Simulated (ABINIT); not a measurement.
# A GW chain in ABINIT: Cs2LiGaF6 (P-3m1)

Aim: the G0W0 gap of Cs2LiGaF6 (P-3m1) on LDA, step by step.

Calculated with ABINIT 10.8.3; LDA and many-body steps on it, plane waves.

## Step 1: Starting point

Symmetry: P-3m1, No. 164, trigonal system. The conventional cell has a = 6.249 Å, b = 6.249 Å, c = 5.086 Å, α = 90.00°, β = 90.00°, γ = 120.00°. Nearest to Cs lie 12 F at 3.14 to 3.33 Å. Li has 6 F at 2.01 Å nearest. Ga has 6 F at 1.93 Å nearest. Nearest to F lie 1 Ga at 1.93 Å and 1 Li at 2.01 Å and 4 Cs at 3.14 to 3.33 Å. Farther neighbours and most contacts between anions are not listed.

The cell and positions come from the Crystallography Open Database and are kept as given unless a step says otherwise. Spin-orbit coupling is left out unless a step names it.

## Step 2: Ground state

This step: ABINIT 10.8.3; DFT, LDA, plane waves, norm-conserving pseudopotentials.

The ground-state density comes first.

Input file run.abi:

```
acell 3*1.0 Angstrom
rprim 
  6.248999999972 0.000000000007 0.000000000000
  -3.124499999992 5.411792748221 0.000000000000
  0.000000000000 0.000000000000 5.086000000000
ntypat 4
znucl 55 3 31 9
natom 10
typat 1 1 2 3 4 4 4 4 4 4
xred 
  0.333333333333 0.666666666667 0.269900000000
  0.666666666667 0.333333333333 0.730100000000
  0.000000000000 0.000000000000 0.500000000000
  0.000000000000 0.000000000000 0.000000000000
  0.139000000000 0.278000000000 0.761800000000
  0.722000000000 0.861000000000 0.761800000000
  0.139000000000 0.861000000000 0.761800000000
  0.278000000000 0.139000000000 0.238200000000
  0.861000000000 0.722000000000 0.238200000000
  0.861000000000 0.139000000000 0.238200000000
pp_dirpath "pseudos"
pseudos "Cs.upf, Li.upf, Ga.upf, F.upf"
ecut 45
ngkpt 3 3 4
nshiftk 1
shiftk 0 0 0
kptopt 1
chksymbreak 0
nband 51
occopt 1
tolvrs 1e-10
nstep 60
prtwf 0
optforces 0
optstress 0
indata_prefix "in"
outdata_prefix "out"
tmpdata_prefix "tmp"
```

Launch:

```sh
$ OMP_NUM_THREADS=1 mpirun -n 4 abinit run.abi > log
```

Numbers of over 12 decimals in the logs are rounded to 6 here.

Output:

```text
.Version 10.8.3 of ABINIT. v10.8.2 released Aug 2026.

 Symmetries : space group P-3 m 1 (#164); Bravais hP (primitive hexag.)
================================================================================
 Values of the parameters that define the memory need of the present run
     intxc =       0    ionmov =       0      iscf =       7    lmnmax =       8
     lnmax =       8     mgfft =      72  mpssoang =       4    mqgrid =    3089
     natom =      10  nloc_mem =       1    nspden =       1   nspinor =       1
    nsppol =       1      nsym =      12    n1xccc =    2501    ntypat =       4
    occopt =       1   xclevel =       1
-    mband =          51        mffmem =           1         mkmem =           3
       mpw =       16782          nfft =      311040          nkpt =          10
================================================================================
  Rough estimation (10% accuracy) of disk space for files :
================================================================================

--------------------------------------------------------------------------------
------------- Echo of variables that govern the present computation ------------
--------------------------------------------------------------------------------
 -outvars: echo values of preprocessed input variables --------
            acell      1.8897261259E+00  1.8897261259E+00  1.8897261259E+00 Bohr

      chksymbreak           0
             ecut      4.50000000E+01 Hartree
-          fftalg         312

              ixc       -1012
              kpt      0.00000000E+00  0.00000000E+00  0.00000000E+00
                       3.33333333E-01  0.00000000E+00  0.00000000E+00
                       3.33333333E-01  3.33333333E-01  0.00000000E+00
                       0.00000000E+00  0.00000000E+00  2.50000000E-01
                       3.33333333E-01  0.00000000E+00  2.50000000E-01
                      -3.33333333E-01  0.00000000E+00  2.50000000E-01
                       3.33333333E-01  3.33333333E-01  2.50000000E-01
                       0.00000000E+00  0.00000000E+00  5.00000000E-01
                       3.33333333E-01  0.00000000E+00  5.00000000E-01
                       3.33333333E-01  3.33333333E-01  5.00000000E-01
         kptrlatt        3    0    0      0    3    0      0    0    4
          kptrlen      3.54266957E+01
P           mkmem           3
            natom          10
            nband          51
            ngfft          72      72      60
             nkpt          10
            nstep          60
             nsym          12
           ntypat           4
              occ      2.000000  2.000000  2.000000  2.000000  2.000000  2.000000
                       2.000000  2.000000  2.000000  2.000000  2.000000  2.000000
                       2.000000  2.000000  2.000000  2.000000  2.000000  2.000000
                       2.000000  2.000000  2.000000  2.000000  2.000000  2.000000
                       2.000000  2.000000  2.000000  2.000000  2.000000  2.000000
                       2.000000  2.000000  2.000000  2.000000  2.000000  2.000000
                       2.000000  2.000000  2.000000  2.000000  2.000000  2.000000
                       0.000000  0.000000  0.000000  0.000000  0.000000  0.000000
                       0.000000  0.000000  0.000000
        optforces           0
        optstress           0
            prtwf           0
            rprim      6.2490000000E+00  7.0000000000E-12  0.0000000000E+00
[...]
spgroup         164

           tolvrs      1.00000000E-10

             xred      3.3333333333E-01  6.6666666667E-01  2.6990000000E-01
[...]
znucl       55.00000    3.00000   31.00000    9.00000

================================================================================

 chkinp: Checking input parameters for consistency.

================================================================================
== DATASET  1 ==================================================================
-   mpi_nproc: 4, omp_nthreads: 1 (-1 if OMP is not activated)

--- !DatasetInfo
iteration_state: {dtset: 1, }
dimensions: {natom: 10, nkpt: 10, mband: 51, nsppol: 1, nspinor: 1, nspden: 1, mpw: 16782, }
cutoff_energies: {ecut:  45.0, pawecutdg:  -1.0, }
electrons: {nelect:   8.40000000E+01, charge:   0.00000000E+00, occopt:   1.00000000E+00, tsmear:   1.00000000E-02, }

 Real(R)+Recip(G) space primitive vectors, cartesian coordinates (Bohr,Bohr^-1):
 R(1)= 11.8088986  0.0000000  0.0000000  G(1)=  0.0846819  0.0488911  0.0000000
 R(2)= -5.9044493 10.2268061  0.0000000  G(2)=  0.0000000  0.0977822  0.0000000
 R(3)=  0.0000000  0.0000000  9.6111471  G(3)=  0.0000000  0.0000000  0.1040459
 Unit cell volume ucvol=  1.1607124E+03 bohr^3
 Angles (23,13,12)=  9.00000000E+01  9.00000000E+01  1.20000000E+02 degrees

 getcut: wavevector=  0.0000  0.0000  0.0000  ngfft=  72  72  60
         ecut(hartree)=     45.000   => boxcut(ratio)=   2.01907

--- Pseudopotential description ------------------------------------------------
- Cs Generated using ONCVPSP code by D. R. Hamann
- 55.00000   9.00000  201201                  znucl, zion, pspdat
12 -1012 3 -1 2328                            pspcod,pspxc,lmax,lloc,mmax
     nproj     2     2     2     2
  pspatm : epsatm=   21.68725381
         --- l  ekb(1:nproj) -->
[...]
8.12481486E+03                                ecore*ucvol(ha*bohr**3)
--------------------------------------------------------------------------------

_setup2: Arith. and geom. avg. npw (full set) are   16735.583   16735.570

================================================================================

--- !BeginCycle
iteration_state: {dtset: 1, }
solver: {iscf: 7, nstep: 60, nline: 4, wfoptalg: 0, }
tolerances: {tolvrs: 1.00E-10, }

     iter   Etot(hartree)      deltaE(h)  residm     vres2
 ETOT  1  -438.77505308581    -4.388E+02 4.353E-01 4.324E+04
 ETOT  2  -440.10756744826    -1.333E+00 1.372E-01 7.866E+04
 ETOT  3  -449.09492187790    -8.987E+00 1.144E-01 9.093E+03
 ETOT  4  -449.49687149047    -4.019E-01 2.220E-02 6.483E+03
 ETOT  5  -449.71652986086    -2.197E-01 1.095E-02 3.826E+03
 ETOT  6  -449.92645858779    -2.099E-01 1.468E-02 1.316E+03
 ETOT  7  -450.02902749487    -1.026E-01 3.076E-02 3.346E+01
 ETOT  8  -450.03157128848    -2.544E-03 4.225E-02 2.218E+00
 ETOT  9  -450.03153742625     3.386E-05 5.063E-03 2.799E+00
 ETOT 10  -450.03177686659    -2.394E-04 4.372E-03 3.522E-03
 ETOT 11  -450.03177735298    -4.864E-07 9.409E-04 2.680E-03
 ETOT 12  -450.03177790466    -5.517E-07 7.441E-04 6.199E-05
 ETOT 13  -450.03177792225    -1.759E-08 2.956E-04 7.631E-06
 ETOT 14  -450.03177792435    -2.104E-09 6.349E-04 1.145E-07
 ETOT 15  -450.03177792435    -1.364E-12 4.624E-04 4.756E-09
 ETOT 16  -450.03177792432     2.944E-11 7.363E-04 2.087E-10
 ETOT 17  -450.03177792438    -6.139E-11 4.048E-04 4.604E-12

 At SCF step   17       vres2   =  4.60E-12 < tolvrs=  1.00E-10 =>converged.

--- !ResultsGS
iteration_state: {dtset: 1, }
comment   : Summary of ground state results
lattice_vectors:
- [ 11.8088986,   0.0000000,   0.0000000, ]
- [ -5.9044493,  10.2268061,   0.0000000, ]
- [  0.0000000,   0.0000000,   9.6111471, ]
lattice_lengths: [  11.80890,   11.80890,    9.61115, ]
lattice_angles: [ 90.000,  90.000, 120.000, ] # degrees, (23, 13, 12)
lattice_volume:   1.1607124E+03
convergence: {deltae: -6.139E-11, res2:  4.604E-12, residm:  4.048E-04, diffor:  0.000E+00, }
etotal    :  -4.50031778E+02
entropy   :   0.00000000E+00
fermie    :  -2.25003811E-02
cartesian_stress_tensor: null
pressure_GPa: null
xred      :
- [  3.3333E-01,   6.6667E-01,   2.6990E-01, Cs]
- [  6.6667E-01,   3.3333E-01,   7.3010E-01, Cs]
- [  0.0000E+00,   0.0000E+00,   5.0000E-01, Li]
- [  0.0000E+00,   0.0000E+00,  -5.5511E-17, Ga]
- [  1.3900E-01,   2.7800E-01,   7.6180E-01,  F]
- [  7.2200E-01,   8.6100E-01,   7.6180E-01,  F]
- [  1.3900E-01,   8.6100E-01,   7.6180E-01,  F]
- [  2.7800E-01,   1.3900E-01,   2.3820E-01,  F]
- [  8.6100E-01,   7.2200E-01,   2.3820E-01,  F]
- [  8.6100E-01,   1.3900E-01,   2.3820E-01,  F]
cartesian_forces: null
force_length_stats: {min: null, max: null, mean: null, }

 Integrated electronic density in atomic spheres:
 ------------------------------------------------
 Atom  Sphere_radius  Integrated_density
[...]
================================================================================

 ----iterations are completed or convergence reached----

 Mean square residual over all n,k,spin=   88.007E-08; max=  40.485E-05
 reduced coordinates (array xred) for   10 atoms
[...]
0.139000000000      0.861000000000      0.761800000000
       0.278000000000      0.139000000000      0.238200000000
       0.861000000000      0.722000000000      0.238200000000
       0.861000000000      0.139000000000      0.238200000000
 rms dE/dt=  0.0000E+00; max dE/dt=  0.0000E+00; dE/dt below (all hartree)
    1       0.000000000000      0.000000000000      0.000000000000
    2       0.000000000000      0.000000000000      0.000000000000
    3       0.000000000000      0.000000000000      0.000000000000
    4       0.000000000000      0.000000000000      0.000000000000
    5       0.000000000000      0.000000000000      0.000000000000
    6       0.000000000000      0.000000000000      0.000000000000
    7       0.000000000000      0.000000000000      0.000000000000
    8       0.000000000000      0.000000000000      0.000000000000
    9       0.000000000000      0.000000000000      0.000000000000
   10       0.000000000000      0.000000000000      0.000000000000

 cartesian coordinates (angstrom) at end:
[...]
6      1.821583     4.659554     3.874515
    7     -1.821583     4.659554     3.874515
    8      1.302916     0.752239     1.211485
    9      3.124500     3.907314     1.211485
   10      4.946083     0.752239     1.211485
 length scales=  1.889726125908  1.889726125908  1.889726125908 bohr
              =  1.000000000000  1.000000000000  1.000000000000 angstroms
 prteigrs : about to open file out_EIG
 Fermi (or HOMO) energy (hartree) =  -0.02250   Average Vxc (hartree)=  -0.35506
 Eigenvalues (hartree) for nkpt=  10  k points:
 kpt#   1, nband= 51, wtk=  0.02778, kpt=  0.0000  0.0000  0.0000 (reduced coord)
  -5.14118   -3.34628   -3.34628   -3.34566   -1.48437   -0.75060   -0.73137   -0.72545
  -0.72545   -0.72268   -0.72268   -0.65053   -0.64916   -0.43618   -0.43511   -0.43511
  -0.43129   -0.43129   -0.20065   -0.18627   -0.18627   -0.16799   -0.16799   -0.16271
  -0.15802   -0.12736   -0.10563   -0.10563   -0.08368   -0.06226   -0.06226   -0.04933
  -0.04933   -0.04168   -0.04168   -0.04013   -0.03899   -0.02977   -0.02977   -0.02759
  -0.02759   -0.02250    0.19775    0.28487    0.32475    0.32475    0.32876    0.32876
   0.33152    0.34150    0.34150
 prteigrs : prtvol=0 or 1, do not print more k-points.

--- !EnergyTerms
iteration_state     : {dtset: 1, }
comment             : Components of total free energy in Hartree
kinetic             :  2.33272205799969E+02
hartree             :  2.26277457779970E+02
xc                  : -7.31891622115508E+01
Ewald energy        : -1.81274434024257E+02
psp_core            :  6.99985162633646E+00
local_psp           : -5.88995279238154E+02
non_local_psp       : -7.31224176566976E+01
total_energy        : -4.50031777924384E+02
total_energy_eV     : -1.22459885320660E+04
band_energy         : -5.34262305464308E+01

== END DATASET(S) ==============================================================
================================================================================

 -outvars: echo values of variables after computation  --------
           etotal     -4.5003177792E+02
            nband          51
             nkpt          10
          spgroup         164
 [... the other variables as echoed above ...]

 Calculation completed.
```

Elapsed: 4.6 min, on 4 MPI ranks of Intel Xeon Platinum 8559C (Emerald Rapids), shared host; peak memory 0.73 GiB.

This step gave:

```
total energy               : -12245.9885 eV
gap                        : 5.993 eV
k of the valence top       : 0, 0, 0
k of the conduction bottom : 0, 0, 0
least direct gap           : 5.993 eV
```

The gap is direct, at Γ.

(Part 1 of 3 ends here.)

[Paths, hosts, dates, memory and timing lines, banners, echoed tables and standing remarks are left out of the program output.]

[Logs are printed without paths, hosts, clocks, repeated set-up lines and the standing remarks that a program may print on its own settings, such as how far it seeks lower states.]

[Runs of the session that timed out or met a known fault of the program may be left out.]

[Hosts, paths, dates, database ids (printed as entryN), source tags and the programs' standing remarks are cut or masked in the printed files.]

[G0W0 gaps are taken among the corrected bands and points alone; a level outside them can change the order at an edge.]

[Where the unnamed code stands beside ABINIT at settings called matched, ABINIT's density can come from a denser mesh and the files from another edition; pairs whose starting gaps differed by over 0.03 eV were left out, so agreement reads better than it is.]
